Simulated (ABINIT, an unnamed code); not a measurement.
# A GW chain in ABINIT: MgTe (Fm-3m), part 2 of 3

Aim: the G0W0 gap of MgTe (Fm-3m) on LDA, step by step.

ABINIT 10.8.3; LDA and many-body steps on it, plane waves. Known limits of the many-body steps: not at the basis limit; exchange with frozen shells missing; no spin-orbit coupling; coarse k mesh.

So far. Step 2 (Ground state): The gap is indirect, with the least direct gap 1.64 eV higher.

## (3) Bands along the symmetry lines

Level of this step: DFT, LDA, plane waves, norm-conserving pseudopotentials (ABINIT).

Levels along a band path, at the cheap level, show where the edges lie and whether the meshes to come will hold them.

The input, run.abi:

```
acell 3*1.0 Angstrom
rprim 
  -0.000000000000 2.972395220000 2.972395220000
  2.972395220000 -0.000000000000 2.972395220000
  2.972395220000 2.972395220000 -0.000000000000
ntypat 2
znucl 12 52
natom 2
typat 1 2
xred 
  0.000000000000 0.000000000000 0.000000000000
  0.500000000000 0.500000000000 0.500000000000
pp_dirpath "pseudos"
pseudos "Mg.upf, Te.upf"
ecut 38
iscf -2
irdden 1
kptopt 0
nkpt 50
kpt 
  0.00000000 0.00000000 0.00000000
  0.06250000 0.00000000 0.06250000
  0.12500000 0.00000000 0.12500000
  0.18750000 0.00000000 0.18750000
  0.25000000 0.00000000 0.25000000
  0.31250000 0.00000000 0.31250000
  0.37500000 0.00000000 0.37500000
  0.43750000 0.00000000 0.43750000
  0.50000000 0.00000000 0.50000000
  0.51562500 0.03125000 0.51562500
  0.53125000 0.06250000 0.53125000
  0.54687500 0.09375000 0.54687500
  0.56250000 0.12500000 0.56250000
  0.57812500 0.15625000 0.57812500
  0.59375000 0.18750000 0.59375000
  0.60937500 0.21875000 0.60937500
  0.62500000 0.25000000 0.62500000
  0.37500000 0.37500000 0.75000000
  0.32812500 0.32812500 0.65625000
  0.28125000 0.28125000 0.56250000
  0.23437500 0.23437500 0.46875000
  0.18750000 0.18750000 0.37500000
  0.14062500 0.14062500 0.28125000
  0.09375000 0.09375000 0.18750000
  0.04687500 0.04687500 0.09375000
  0.00000000 0.00000000 0.00000000
  0.06250000 0.06250000 0.06250000
  0.12500000 0.12500000 0.12500000
  0.18750000 0.18750000 0.18750000
  0.25000000 0.25000000 0.25000000
  0.31250000 0.31250000 0.31250000
  0.37500000 0.37500000 0.37500000
  0.43750000 0.43750000 0.43750000
  0.50000000 0.50000000 0.50000000
  0.50000000 0.46875000 0.53125000
  0.50000000 0.43750000 0.56250000
  0.50000000 0.40625000 0.59375000
  0.50000000 0.37500000 0.62500000
  0.50000000 0.34375000 0.65625000
  0.50000000 0.31250000 0.68750000
  0.50000000 0.28125000 0.71875000
  0.50000000 0.25000000 0.75000000
  0.50000000 0.21875000 0.71875000
  0.50000000 0.18750000 0.68750000
  0.50000000 0.15625000 0.65625000
  0.50000000 0.12500000 0.62500000
  0.50000000 0.09375000 0.59375000
  0.50000000 0.06250000 0.56250000
  0.50000000 0.03125000 0.53125000
  0.50000000 0.00000000 0.50000000
istwfk *1
nband 20
nbdbuf 2
tolwfr 1e-08
nstep 40
prtwf 0
prtvol 0
indata_prefix "in"
outdata_prefix "out"
tmpdata_prefix "tmp"
```

Launch:

```sh
$ OMP_NUM_THREADS=1 mpirun -n 4 abinit run.abi > log
```

Numbers of over 12 decimals in the logs are rounded to 6 here.

What it wrote:

```text
.Version 10.8.3 of ABINIT. v10.8.2 released Aug 2026.

 Symmetries : space group Fm -3 m (#225); Bravais cF (face-center cubic)
[... echo of the input left out ...]
== DATASET  1 ==================================================================
-   mpi_nproc: 4, omp_nthreads: 1 (-1 if OMP is not activated)

--- !DatasetInfo
iteration_state: {dtset: 1, }
dimensions: {natom: 2, nkpt: 50, mband: 20, nsppol: 1, nspinor: 1, nspden: 1, mpw: 3996, }
cutoff_energies: {ecut:  38.0, pawecutdg:  -1.0, }
electrons: {nelect:   2.60000000E+01, charge:   0.00000000E+00, occopt:   1.00000000E+00, tsmear:   1.00000000E-02, }

 Real(R)+Recip(G) space primitive vectors, cartesian coordinates (Bohr,Bohr^-1):
 R(1)=  0.0000000  5.6170129  5.6170129  G(1)= -0.0890153  0.0890153  0.0890153
 R(2)=  5.6170129  0.0000000  5.6170129  G(2)=  0.0890153 -0.0890153  0.0890153
 R(3)=  5.6170129  5.6170129  0.0000000  G(3)=  0.0890153  0.0890153 -0.0890153
 Unit cell volume ucvol=  3.5444288E+02 bohr^3
 Angles (23,13,12)=  6.00000000E+01  6.00000000E+01  6.00000000E+01 degrees

 getcut: wavevector=  0.0000  0.0000  0.0000  ngfft=  48  48  48
         ecut(hartree)=     38.000   => boxcut(ratio)=   2.17753

--- Pseudopotential description ------------------------------------------------
- Mg Generated using ONCVPSP code by D. R. Hamann
- 12.00000  10.00000  180309                  znucl, zion, pspdat
12 -1012 1 -1 1510                            pspcod,pspxc,lmax,lloc,mmax
     nproj     2     2     0
  pspatm : epsatm=    9.23542517
         --- l  ekb(1:nproj) -->
             0    2.239033   -0.828749
             1   -6.545315   -2.523783
 pspatm: atomic psp has been read  and splines computed

- Te Generated using ONCVPSP code by D. R. Hamann
- 52.00000  16.00000  180309                  znucl, zion, pspdat
12 -1012 2 -1 1278                            pspcod,pspxc,lmax,lloc,mmax
     nproj     2     2     2
  pspatm : epsatm=   36.15519577
         --- l  ekb(1:nproj) -->
             0    6.378114    0.800275
[...]
pspatm: atomic psp has been read  and splines computed

--------------------------------------------------------------------------------

================================================================================
 prteigrs : about to open file out_EIG
 Non-SCF case, kpt    1 (  0.00000  0.00000  0.00000), residuals and eigenvalues=
  5.91E-09  1.51E-09  3.85E-09  6.42E-09  1.89E-09  5.16E-09  1.87E-09  3.21E-09
  6.58E-09  4.48E-09  1.39E-09  1.17E-09  5.84E-09  2.08E-09  3.17E-09  2.41E-09
  3.63E-09  9.08E-09  2.97E-05  1.32E-06
 -2.6212E+00 -1.4232E+00 -1.4232E+00 -1.4232E+00 -1.1597E+00 -1.1597E+00
 -1.1593E+00 -1.1593E+00 -1.1593E+00 -2.7130E-01  1.5092E-01  1.5092E-01
  1.5092E-01  2.2424E-01  3.7401E-01  3.7401E-01  3.7401E-01  4.5703E-01
  4.5773E-01  4.5868E-01
 Non-SCF case, kpt    2 (  0.06250  0.00000  0.06250), residuals and eigenvalues=
[...]
4.6081E-01  4.6097E-01
 Non-SCF case, kpt    3 (  0.12500  0.00000  0.12500), residuals and eigenvalues=
[...]
2.78E-09  8.54E-09  2.82E-05  4.62E-07
[...]
4.6709E-01  4.7360E-01
[...]
Non-SCF case, kpt   49 (  0.50000  0.03125  0.53125), residuals and eigenvalues=
[...]
5.6108E-01  6.3889E-01
 Non-SCF case, kpt   50 (  0.50000  0.00000  0.50000), residuals and eigenvalues=
[...]
-1.1593E+00 -1.1592E+00 -1.1592E+00 -2.1809E-01  1.1317E-03  8.4520E-02
  8.4520E-02  1.6390E-01  2.6538E-01  5.1767E-01  5.1767E-01  5.4764E-01
  5.4778E-01  6.5326E-01

--- !ResultsGS
iteration_state: {dtset: 1, }
comment   : Summary of ground state results
lattice_vectors:
- [ -0.0000000,   5.6170129,   5.6170129, ]
- [  5.6170129,  -0.0000000,   5.6170129, ]
- [  5.6170129,   5.6170129,  -0.0000000, ]
lattice_lengths: [   7.94366,    7.94366,    7.94366, ]
lattice_angles: [ 60.000,  60.000,  60.000, ] # degrees, (23, 13, 12)
lattice_volume:   3.5444288E+02
convergence: {deltae:  0.000E+00, res2:  0.000E+00, residm:  9.971E-09, diffor:  0.000E+00, }
etotal    :  -1.63972834E+02
entropy   :   0.00000000E+00
fermie    :   1.50921774E-01
cartesian_stress_tensor: null
pressure_GPa: null
xred      :
- [  0.0000E+00,   0.0000E+00,   0.0000E+00, Mg]
- [  5.0000E-01,   5.0000E-01,   5.0000E-01, Te]
cartesian_forces: null
force_length_stats: {min: null, max: null, mean: null, }

 Integrated electronic density in atomic spheres:
 ------------------------------------------------
 Atom  Sphere_radius  Integrated_density
[...]
================================================================================

 ----iterations are completed or convergence reached----

 Mean square residual over all n,k,spin=   42.427E-10; max=  99.715E-10
 reduced coordinates (array xred) for    2 atoms
       0.000000000000      0.000000000000      0.000000000000
       0.500000000000      0.500000000000      0.500000000000

 cartesian coordinates (angstrom) at end:
[...]
length scales=  1.889726125908  1.889726125908  1.889726125908 bohr
              =  1.000000000000  1.000000000000  1.000000000000 angstroms
 prteigrs : about to open file out_EIG
 Eigenvalues (hartree) for nkpt=  50  k points:
 kpt#   1, nband= 20, wtk=  1.00000, kpt=  0.0000  0.0000  0.0000 (reduced coord)
[...]
kpt#   2, nband= 20, wtk=  1.00000, kpt=  0.0625  0.0000  0.0625 (reduced coord)
[...]
kpt#   3, nband= 20, wtk=  1.00000, kpt=  0.1250  0.0000  0.1250 (reduced coord)
[...]
kpt#  49, nband= 20, wtk=  1.00000, kpt=  0.5000  0.0313  0.5313 (reduced coord)
[...]
0.51819    0.54374    0.56108    0.63889
 kpt#  50, nband= 20, wtk=  1.00000, kpt=  0.5000  0.0000  0.5000 (reduced coord)
  -2.62117   -1.42327   -1.42326   -1.42326   -1.15977   -1.15968   -1.15935   -1.15921
  -1.15921   -0.21809    0.00113    0.08452    0.08452    0.16390    0.26538    0.51767
   0.51767    0.54764    0.54778    0.65326

== END DATASET(S) ==============================================================
================================================================================

 -outvars: echo values of variables after computation  --------
            nband          20
             nkpt          50
          spgroup         225
 [... the other variables as echoed above ...]

 Calculation completed.
```

Numbers from this step:

- gap: 0.3483 eV
- k of the valence top: 0.0469, 0.0469, 0.0938
- k of the conduction bottom: 0.5, 0, 0.5
- least direct gap: 1.995 eV

The gap is 0.348 eV, −0.005 eV from the run before at this level.

The electronic bands at the labelled points (eV, zero at the top of the highest filled band):

```
    point  band 10  band 11  band 12  band 13  band 14  band 15  band 16  band 17
        Γ   -11.49     0.00     0.00     0.00     1.99     6.07     6.07     6.07
  halfway   -10.87    -2.62    -1.08    -1.08     2.54     4.07     6.41     7.99
        X   -10.05    -4.08    -1.81    -1.81     0.35     3.11     9.97     9.97
  halfway   -10.04    -3.97    -2.47    -1.72     0.91     3.68     8.57     9.43
        U   -10.05    -3.64    -3.39    -1.44     1.67     5.22     7.11     8.40
jump to K   -10.05    -3.64    -3.39    -1.44     1.67     5.22     7.11     8.40
  halfway   -10.81    -3.20    -1.59    -0.20     4.28     4.83     5.11     5.89
        Γ   -11.49     0.00     0.00     0.00     1.99     6.07     6.07     6.07
  halfway   -11.02    -2.98    -0.28    -0.28     3.34     5.38     5.38     6.40
        L   -10.38    -4.86    -0.50    -0.50     3.11     4.43     4.43     6.01
  halfway   -10.20    -4.38    -2.16    -1.24     3.21     4.29     6.34     7.86
        W   -10.01    -3.22    -3.22    -2.76     3.19     5.24     6.44     6.44
  halfway   -10.03    -3.86    -2.39    -2.34     1.56     4.12     7.36     9.23
        X   -10.05    -4.08    -1.81    -1.81     0.35     3.11     9.97     9.97
```

The electronic bands as a text plot (rows in eV, shown from -8.0 to 6.3 only):

```
    6.0 |++                +++  +  +++++++++   +++    +    ++
    5.5 |  +++            + ++++ ++++       +        +    +++
    4.9 |    +           +      +            +++    +  +++
    4.3 |     ++        +       +++             ++++ ++      +
    3.7 |    +  ++     +      ++                    ++        ++
    3.1 |  ++     +++++     ++     ++    +++++++++++  ++++++    +
    2.5 | +   ++           +         +  +                   +
    1.9 |+      ++        +           ++
    1.3 |               ++                                   ++
    0.7 |         +++ ++                                       ++
    0.1 |**          +          ************
   -0.5 | ****              ****   ***  *   *********
   -1.1 |  ** ****         *     **      **         ***
   -1.7 |    *    *********     *  **                * *       **
   -2.3 |              *      ** **        *          ****   **
   -2.9 |     ****      **  **  *           *           *****
   -3.5 |         *      ***  **             **         *****
   -4.1 |          ******  ***                 *      **     ****
   -4.7 |                                       ******
   -5.3 |
   -5.9 |
   -6.5 |
   -7.1 |
   -7.7 |
         Γ           X  U|K            Γ         L        W     X
```

## (4) Empty states on the mesh, 4×4×4 mesh, 185 bands

The sums over transitions need many empty states on a uniform mesh; this step solves for them.

The input, run.abi:

```
acell 3*1.0 Angstrom
rprim 
  -0.000000000000 2.972395220000 2.972395220000
  2.972395220000 -0.000000000000 2.972395220000
  2.972395220000 2.972395220000 -0.000000000000
ntypat 2
znucl 12 52
natom 2
typat 1 2
xred 
  0.000000000000 0.000000000000 0.000000000000
  0.500000000000 0.500000000000 0.500000000000
pp_dirpath "pseudos"
pseudos "Mg.upf, Te.upf"
ecut 38
ngkpt 4 4 4
nshiftk 1
shiftk 0 0 0
kptopt 1
chksymbreak 0
iscf -2
irdden 1
istwfk *1
nband 185
nbdbuf 16
tolwfr 1e-09
nstep 60
prtvol 0
indata_prefix "in"
outdata_prefix "out"
tmpdata_prefix "tmp"
```

What it wrote:

```text
.Version 10.8.3 of ABINIT. v10.8.2 released Aug 2026.

 Symmetries : space group Fm -3 m (#225); Bravais cF (face-center cubic)
[... echo of the input left out ...]
== DATASET  1 ==================================================================
-   mpi_nproc: 4, omp_nthreads: 1 (-1 if OMP is not activated)

--- !DatasetInfo
iteration_state: {dtset: 1, }
dimensions: {natom: 2, nkpt: 8, mband: 185, nsppol: 1, nspinor: 1, nspden: 1, mpw: 3996, }
cutoff_energies: {ecut:  38.0, pawecutdg:  -1.0, }
electrons: {nelect:   2.60000000E+01, charge:   0.00000000E+00, occopt:   1.00000000E+00, tsmear:   1.00000000E-02, }

 Real(R)+Recip(G) space primitive vectors, cartesian coordinates (Bohr,Bohr^-1):
 R(1)=  0.0000000  5.6170129  5.6170129  G(1)= -0.0890153  0.0890153  0.0890153
 R(2)=  5.6170129  0.0000000  5.6170129  G(2)=  0.0890153 -0.0890153  0.0890153
 R(3)=  5.6170129  5.6170129  0.0000000  G(3)=  0.0890153  0.0890153 -0.0890153
 Unit cell volume ucvol=  3.5444288E+02 bohr^3
 Angles (23,13,12)=  6.00000000E+01  6.00000000E+01  6.00000000E+01 degrees

 getcut: wavevector=  0.0000  0.0000  0.0000  ngfft=  48  48  48
         ecut(hartree)=     38.000   => boxcut(ratio)=   2.17753

--- Pseudopotential description ------------------------------------------------
- Mg Generated using ONCVPSP code by D. R. Hamann
- 12.00000  10.00000  180309                  znucl, zion, pspdat
12 -1012 1 -1 1510                            pspcod,pspxc,lmax,lloc,mmax
     nproj     2     2     0
  pspatm : epsatm=    9.23542517
         --- l  ekb(1:nproj) -->
             0    2.239033   -0.828749
             1   -6.545315   -2.523783
 pspatm: atomic psp has been read  and splines computed

- Te Generated using ONCVPSP code by D. R. Hamann
- 52.00000  16.00000  180309                  znucl, zion, pspdat
12 -1012 2 -1 1278                            pspcod,pspxc,lmax,lloc,mmax
     nproj     2     2     2
  pspatm : epsatm=   36.15519577
         --- l  ekb(1:nproj) -->
             0    6.378114    0.800275
[...]
pspatm: atomic psp has been read  and splines computed

--------------------------------------------------------------------------------

================================================================================
 prteigrs : about to open file out_EIG
 Non-SCF case, kpt    1 (  0.00000  0.00000  0.00000), residuals and eigenvalues=
  4.47E-11  1.08E-10  1.53E-10  2.31E-10  1.02E-10  5.93E-11  3.01E-10  1.31E-10
  4.63E-10  9.50E-10  4.62E-11  4.34E-10  9.53E-10  2.74E-11  6.68E-11  3.64E-10
  8.39E-10  3.93E-11  6.93E-11  9.11E-10  5.52E-11  5.11E-10  8.06E-10  4.21E-11
[...]
1.19E-03
 -2.6212E+00 -1.4232E+00 -1.4232E+00 -1.4232E+00 -1.1597E+00 -1.1597E+00
 -1.1593E+00 -1.1593E+00 -1.1593E+00 -2.7130E-01  1.5092E-01  1.5092E-01
  1.5092E-01  2.2424E-01  3.7401E-01  3.7401E-01  3.7401E-01  4.5703E-01
[...]
4.1699E+00  4.1699E+00  4.1721E+00  4.1721E+00  4.1721E+00  4.1765E+00
  4.2365E+00  4.2365E+00  4.2365E+00  4.4058E+00  4.4347E+00  4.4347E+00
  4.4347E+00  4.6323E+00  4.6365E+00  4.6967E+00  4.7131E+00
 prteigrs : prtvol=0 or 1, do not print more k-points.

--- !ResultsGS
iteration_state: {dtset: 1, }
comment   : Summary of ground state results
lattice_vectors:
- [ -0.0000000,   5.6170129,   5.6170129, ]
- [  5.6170129,  -0.0000000,   5.6170129, ]
- [  5.6170129,   5.6170129,  -0.0000000, ]
lattice_lengths: [   7.94366,    7.94366,    7.94366, ]
lattice_angles: [ 60.000,  60.000,  60.000, ] # degrees, (23, 13, 12)
lattice_volume:   3.5444288E+02
convergence: {deltae:  0.000E+00, res2:  0.000E+00, residm:  9.989E-10, diffor:  0.000E+00, }
etotal    :  -1.63972834E+02
entropy   :   0.00000000E+00
fermie    :   1.50921774E-01
cartesian_stress_tensor: null
pressure_GPa: null
xred      :
- [  0.0000E+00,   0.0000E+00,   0.0000E+00, Mg]
- [  5.0000E-01,   5.0000E-01,   5.0000E-01, Te]
cartesian_forces: null
force_length_stats: {min: null, max: null, mean: null, }

 Integrated electronic density in atomic spheres:
 ------------------------------------------------
 Atom  Sphere_radius  Integrated_density
[...]
================================================================================

 ----iterations are completed or convergence reached----

 Mean square residual over all n,k,spin=   28.417E-11; max=  99.895E-11
 reduced coordinates (array xred) for    2 atoms
       0.000000000000      0.000000000000      0.000000000000
       0.500000000000      0.500000000000      0.500000000000

 cartesian coordinates (angstrom) at end:
    1      0.000000     0.000000     0.000000
    2      2.972395     2.972395     2.972395
 length scales=  1.889726125908  1.889726125908  1.889726125908 bohr
              =  1.000000000000  1.000000000000  1.000000000000 angstroms
 prteigrs : about to open file out_EIG
 Eigenvalues (hartree) for nkpt=   8  k points:
 kpt#   1, nband=185, wtk=  0.01563, kpt=  0.0000  0.0000  0.0000 (reduced coord)
[...]
4.16991    4.16991    4.17209    4.17209    4.17209    4.17649    4.23653    4.23653
   4.23653    4.40579    4.43473    4.43473    4.43473    4.63230    4.63650    4.69667
   4.71310
 prteigrs : prtvol=0 or 1, do not print more k-points.

== END DATASET(S) ==============================================================
================================================================================

 -outvars: echo values of variables after computation  --------
            nband         185
             nkpt           8
          spgroup         225
 [... the other variables as echoed above ...]

 Calculation completed.
```

Numbers from this step:

```yaml
gap: 0.3532 eV
k_of_the_valence_top: 0, 0, 0
k_of_the_conduction_bottom: 0.5, 0.5, 0
least_direct_gap: 1.995 eV
k_points_computed: 8
lowest_point_of_the_top_converged_band_above_the_valence_top: 108.7220 eV
```

On this mesh the gap is 0.353 eV.

[end of part 2 of 3]

[Paths, hosts, dates, memory and timing lines, banners, echoed tables and standing remarks are left out of the program output.]

[Logs are printed without paths, hosts, clocks, repeated set-up lines and the standing remarks that a program may print on its own settings, such as how far it seeks lower states.]

[Runs of the session that timed out or met a known fault of the program may be left out.]

[Hosts, paths, dates, database ids (printed as entryN), source tags and the programs' standing remarks are cut or masked in the printed files.]

[G0W0 gaps are taken among the corrected bands and points alone; a level outside them can change the order at an edge.]

[Where the unnamed code stands beside ABINIT at settings called matched, ABINIT's density can come from a denser mesh and the files from another edition; pairs whose starting gaps differed by over 0.03 eV were left out, so agreement reads better than it is.]
